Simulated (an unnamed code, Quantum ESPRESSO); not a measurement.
# The work function of Pt(110), 7 layers, level by level, part 6 of 6

How much energy does it take to lift an electron out of Pt(110), 7 layers, and how far do the settings matter?

Quantum ESPRESSO 7.5; plane-wave DFT, PBE, GBRV ultrasoft pseudopotentials; cross-check by the unnamed code with PAW datasets.

So far. Step 14 (Potential by pp.x): The upper face goes from 5.274 eV (PBE, GBRV) to 5.329 eV, a change of +0.055 eV. Step 15 (Cross-check with the unnamed code): the unnamed code gives 5.261 eV against 5.274 eV.

## 17. SCF with pw.x, with mixing_beta = 0.7, electron_maxstep = 80 and diagonalization = rmm-davidson

A sensitivity test on the input.

Level of this step: plane-wave DFT, PBE, GBRV ultrasoft pseudopotentials (Quantum ESPRESSO 7.5).

The input, scf.w0.in:

```
&control
  prefix = 'scf.w0'
  outdir = './out'
  pseudo_dir = './pseudo'
  calculation = 'scf'
  tprnfor = .true.
/
&system
  ibrav = 0
  nat = 7
  ntyp = 1
  ecutwfc = 40
  ecutrho = 200
  occupations = 'smearing'
  smearing = 'mv'
  degauss = 0.02
/
&electrons
  conv_thr = 1e-07
  mixing_beta = 0.7
  electron_maxstep = 80
  mixing_mode = 'local-TF'
  diagonalization = 'rmm-davidson'
/
ATOMIC_SPECIES
  Pt  195.0840  pt_pbe_v1.4.uspp.F.UPF
CELL_PARAMETERS angstrom
  3.92000000000000 0.00000000000000 0.00000000000000
  0.00000000000000 2.77185858225127 0.00000000000000
  0.00000000000000 0.00000000000000 24.31557574675380
ATOMIC_POSITIONS crystal
  Pt  0.000000000000 0.000000000000 0.330140267500
  Pt  0.500000000000 0.500000000000 0.379885001800
  Pt  0.000000000000 0.000000000000 0.443002407000
  Pt  0.500000000000 0.500000000000 0.500000000000
  Pt  0.000000000000 0.000000000000 0.556997593000
  Pt  0.500000000000 0.500000000000 0.620114998200
  Pt  0.000000000000 0.000000000000 0.669859732500
K_POINTS automatic
  8 10 1 0 0 0
```

On the command line:

```bash
$ OMP_NUM_THREADS=1 mpirun -n 8 pw.x -nk 4 -in scf.w0.in > scf.w0.out
```

What it wrote:

```text
[banner, memory and clock lines left out]
Program PWSCF v.7.5 starts
[citation notice left out]

[...]
Message from routine setup:
[...]
bravais-lattice index     =            0
     lattice parameter (alat)  =       7.4077  a.u.
     unit-cell volume          =    1782.9464 (a.u.)^3
     number of atoms/cell      =            7
     number of atomic types    =            1
     number of electrons       =       112.00
     number of Kohn-Sham states=           67
     kinetic-energy cutoff     =      40.0000  Ry
     charge density cutoff     =     200.0000  Ry
     scf convergence threshold =      1.0E-07
     mixing beta               =       0.7000
     number of iterations used =            8  local-TF  mixing
     Exchange-correlation=  SLA  PW   PBX  PBC
                           (   1   4   3   4   0   0   0)

[...]
PseudoPot. # 1 for Pt read from file:
     ./pseudo/pt_pbe_v1.4.uspp.F.UPF
     Pseudo is Ultrasoft + core correction, Zval = 16.0
     Generated by new atomic code, or converted to UPF format
     Using radial grid of  985 points,  6 beta functions with:
                l(1) =   0
                l(2) =   0
                l(3) =   1
                l(4) =   1
                l(5) =   2
                l(6) =   2
     Q(r) pseudized with  8 coefficients,  rinner =    1.300   1.300   1.300
                                                       1.300   1.300

     atomic species   valence    mass     pseudopotential
     Pt               16.00   195.08400     Pt( 1.00)

      8 Sym. Ops., with inversion, found

[...]
number of k points=    30  Marzari-Vanderbilt smearing, width (Ry)=  0.0200
[...]
Dense  grid:    85213 G-vectors     FFT dimensions: (  36,  24, 216)

     Smooth grid:    60937 G-vectors     FFT dimensions: (  30,  24, 192)

     Initial potential from superposition of free atoms

     starting charge     108.4999, renormalised to     112.0000

     negative rho (up, down):  1.341E+00 0.000E+00
     Starting wfcs are   84 randomized atomic wfcs

     Self-consistent Calculation

     iteration #  1     ecut=    40.00 Ry     beta= 0.70
     Davidson diagonalization with overlap
     ethr =  1.00E-02,  avg # of iterations =  6.7

     negative rho (up, down):  1.224E+00 0.000E+00

     total energy              =   -1473.56294866 Ry
     estimated scf accuracy    <      17.55285653 Ry

     iteration #  2     ecut=    40.00 Ry     beta= 0.70
[...]
negative rho (up, down):  1.212E+00 0.000E+00

[...]
total energy              =   -1474.54278753 Ry
     estimated scf accuracy    <       1.14793175 Ry

     iteration #  3     ecut=    40.00 Ry     beta= 0.70
     RMM-DIIS diagonalization
[...]
negative rho (up, down):  1.223E+00 0.000E+00

[...]
total energy              =   -1474.61761362 Ry
     estimated scf accuracy    <       0.74405412 Ry

     iteration #  4     ecut=    40.00 Ry     beta= 0.70
     RMM-DIIS diagonalization
[...]
negative rho (up, down):  1.235E+00 0.000E+00

[...]
total energy              =   -1474.66109236 Ry
     estimated scf accuracy    <       0.09993876 Ry

     iteration #  5     ecut=    40.00 Ry     beta= 0.70
[...]
negative rho (up, down):  1.243E+00 0.000E+00

[...]
total energy              =   -1474.67361168 Ry
     estimated scf accuracy    <       0.00834875 Ry

     iteration #  6     ecut=    40.00 Ry     beta= 0.70
     RMM-DIIS diagonalization
[...]
negative rho (up, down):  1.248E+00 0.000E+00

[...]
total energy              =   -1474.67373370 Ry
     estimated scf accuracy    <       0.00072407 Ry

[...]
iteration # 11     ecut=    40.00 Ry     beta= 0.70
     RMM-DIIS diagonalization
[...]
negative rho (up, down):  1.245E+00 0.000E+00

[...]
total energy              =   -1474.67404245 Ry
     estimated scf accuracy    <       0.00000893 Ry

     iteration # 12     ecut=    40.00 Ry     beta= 0.70
     RMM-DIIS diagonalization
[...]
negative rho (up, down):  1.245E+00 0.000E+00

[...]
total energy              =   -1474.67404338 Ry
     estimated scf accuracy    <       0.00000075 Ry

     iteration # 13     ecut=    40.00 Ry     beta= 0.70
     RMM-DIIS diagonalization
[...]
negative rho (up, down):  1.245E+00 0.000E+00

[...]
total energy              =   -1474.67404340 Ry
     estimated scf accuracy    <       0.00000026 Ry

     iteration # 14     ecut=    40.00 Ry     beta= 0.70
     RMM-DIIS diagonalization
[...]
negative rho (up, down):  1.245E+00 0.000E+00

[...]
End of self-consistent calculation

          k = 0.0000 0.0000 0.0000 (  7637 PWs)   bands (ev):

   -47.1076 -47.0971 -47.0385 -46.9855 -46.9536 -46.9053 -46.8820 -46.8745
   -46.8081 -46.8005 -46.7647 -46.7400 -46.7220 -46.7202 -46.6499 -46.3099
   -46.3098 -46.2851 -46.2851 -46.1003 -46.0993  -3.7402  -2.5788  -1.1862
    -0.8019  -0.3382  -0.2314   0.1538   0.1967   0.9981   1.3158   1.6482
     1.7456   1.8990   1.9098   2.3324   2.3368   2.3511   2.7072   2.8281
     2.8949   2.8975   3.2108   3.4271   3.7426   3.9832   3.9882   4.1828
     4.2897   4.3160   4.4561   4.5935   5.0540   5.1805   5.4945   5.5362
     5.6621   5.9810   6.1069   6.2931   7.3874   8.9313   9.7677  10.3328
    11.0945  11.2651  11.3461

          k = 0.0000 0.1414 0.0000 (  7601 PWs)   bands (ev):

   -47.0983 -47.0967 -47.0305 -46.9847 -46.9483 -46.9271 -46.9010 -46.8817
   -46.8305 -46.8284 -46.7546 -46.7496 -46.7458 -46.7163 -46.6491 -46.3328
   -46.3328 -46.2868 -46.2868 -46.0974 -46.0965  -3.4743  -2.3284  -0.9743
    -0.5646  -0.0995  -0.0893   0.3602   0.4552   1.0567   1.1702   1.4020
     1.6353   1.6768   1.6912   1.9717   2.3550   2.4166   2.5201   2.7542
     2.9855   2.9989   3.2609   3.5970   3.6623   3.8780   4.0334   4.2093
     4.2409   4.3612   4.6005   4.6925   4.8993   5.2527   5.3518   5.4774
     5.6913   5.8077   6.1076   6.2759   7.5992   9.9415   9.9805  10.5355
    11.3221  11.4925  11.8375

[...]
the Fermi energy is     5.8046 ev

!    total energy              =   -1474.67404347 Ry
     estimated scf accuracy    <          4.6E-09 Ry
     smearing contrib. (-TS)   =      -0.00018724 Ry
     internal energy E=F+TS    =   -1474.67385623 Ry

     The total energy is F=E-TS. E is the sum of the following terms:
     one-electron contribution =  -11259.74619208 Ry
     hartree contribution      =    5663.98497188 Ry
     xc contribution           =    -398.11382415 Ry
     ewald contribution        =    4519.20118813 Ry

     convergence has been achieved in  14 iterations

     negative rho (up, down):  1.245E+00 0.000E+00

     Forces acting on atoms (cartesian axes, Ry/au):

     atom    1 type  1   force =     0.00000000    0.00000000   -0.00050602
     atom    2 type  1   force =     0.00000000    0.00000000    0.00053588
     atom    3 type  1   force =     0.00000000    0.00000000   -0.00536292
     atom    4 type  1   force =     0.00000000    0.00000000    0.00000000
     atom    5 type  1   force =     0.00000000    0.00000000    0.00536292
     atom    6 type  1   force =     0.00000000    0.00000000   -0.00053588
     atom    7 type  1   force =     0.00000000    0.00000000    0.00050602

     Total force =     0.007656     Total SCF correction =     0.000447

[...]
```

Beside the run it was changed from:

| quantity | this run | unchanged run | difference |
| --- | --- | --- | --- |
| free energy (eV) | -20063.96 | -20063.96 | -1.4e-7 |
| SCF iterations | 14 | 15 |  |

The free energy moves by -1.9e-05 meV an atom.

## 18. Potential by pp.x

The same post-processing, on the changed run.

The input, scf.w0.pot.in:

```
&inputpp
  prefix = 'scf.w0'
  outdir = './out'
  filplot = 'scf.w0.pot.dat'
  plot_num = 11
/
```

On the command line:

```bash
$ OMP_NUM_THREADS=1 mpirun -n 8 pp.x -in scf.w0.pot.in > scf.w0.pot.out
```

Beside the run it was changed from:

```
                                                                  quantity  this run  unchanged run  difference
                                      work function of the upper face (eV)     5.275          5.274      0.0012
                                      work function of the lower face (eV)     5.275          5.274      0.0012
   upper vacuum line continued to the top atoms, over the Fermi level (eV)     5.275          5.273      0.0012
lower vacuum line continued to the bottom atoms, over the Fermi level (eV)     5.275          5.274      0.0012
```

Levels move by up to 1 meV, which is small.

## 19. Worked from the printed numbers

In the first self-consistent run, on its own zero, the Fermi level is 5.805 eV and the upper vacuum level 11.079 eV: φ = 11.079 − (5.805) = 5.274 eV.

## 20. What came out

```
work function of the upper face, PBE, GBRV : 5.27 eV
work function of the lower face, PBE, GBRV : 5.27 eV
upper face by ESM                          : 5.28 eV
upper face by unnamed                      : 5.26 eV
```

At the first level (PBE, GBRV ultrasoft) the work function comes to 5.27 eV on both faces. ESM differs from the periodic treatment by +2 meV on the upper face and +2 meV on the lower. Over the levels tried the upper face spans 5.13 eV (QE revPBE GBRV ultrasoft, periodic) to 5.65 eV (QE LDA PseudoDojo norm-conserving, periodic). Quantum ESPRESSO and the unnamed code give 5.27 and 5.26 eV for the upper face, which agree. The unnamed code ran with Fermi-Dirac smearing of 0.1 eV against cold smearing of 0.02 Ry, which alone can move a level by some tens of meV. With 8×10 points and so few layers the values hold to some 0.05 to 0.1 eV. The slab is cut at a tabulated measured bulk lattice constant, given to two decimals. Spin-orbit coupling is left out; depending on the atoms that carry the levels of interest, it can split and shift them by tenths of an eV to an eV or more.

Computed beside measured:

| quantity | measured | QE PBE GBRV | QE PBE GBRV, ESM bc1 | QE revPBE GBRV | QE LDA PseudoDojo | QE PW91 GBRV | unnamed-code PBE PAW |
| --- | --- | --- | --- | --- | --- | --- | --- |
| work function (clean (110) face, which reconstructs) (eV) | 5.53 | 5.27 (-0.26 eV) | 5.28 (-0.25 eV) | 5.13 (-0.40 eV) | 5.65 (+0.12 eV) | 5.33 (-0.20 eV) | 5.26 (-0.27 eV) |

Measured values from arxiv:1902.07811 (2019).

How well it matches: For the work function, of the levels listed nearest comes QE LDA PseudoDojo (+0.12 eV, good agreement) and farthest QE revPBE GBRV (-0.40 eV, a clear miss). The grades are ours: good and fair within 3 and 7 % for the work function. Other measurements of the same face can differ from the value quoted by 0.1 to 0.2 eV.

[Logs are printed without paths, hosts, clocks, repeated set-up lines and the standing remarks that a program may print on its own settings, such as how far it seeks lower states.]

[Hosts, paths, dates, database ids (printed as entryN), source tags and the programs' standing remarks are cut or masked in the printed files.]

[Maps of the electrostatic potential energy from the unnamed code leave out the sawtooth potential of an applied field or a dipole correction, so their vacuum need not be flat; planar profiles and work functions include it.]
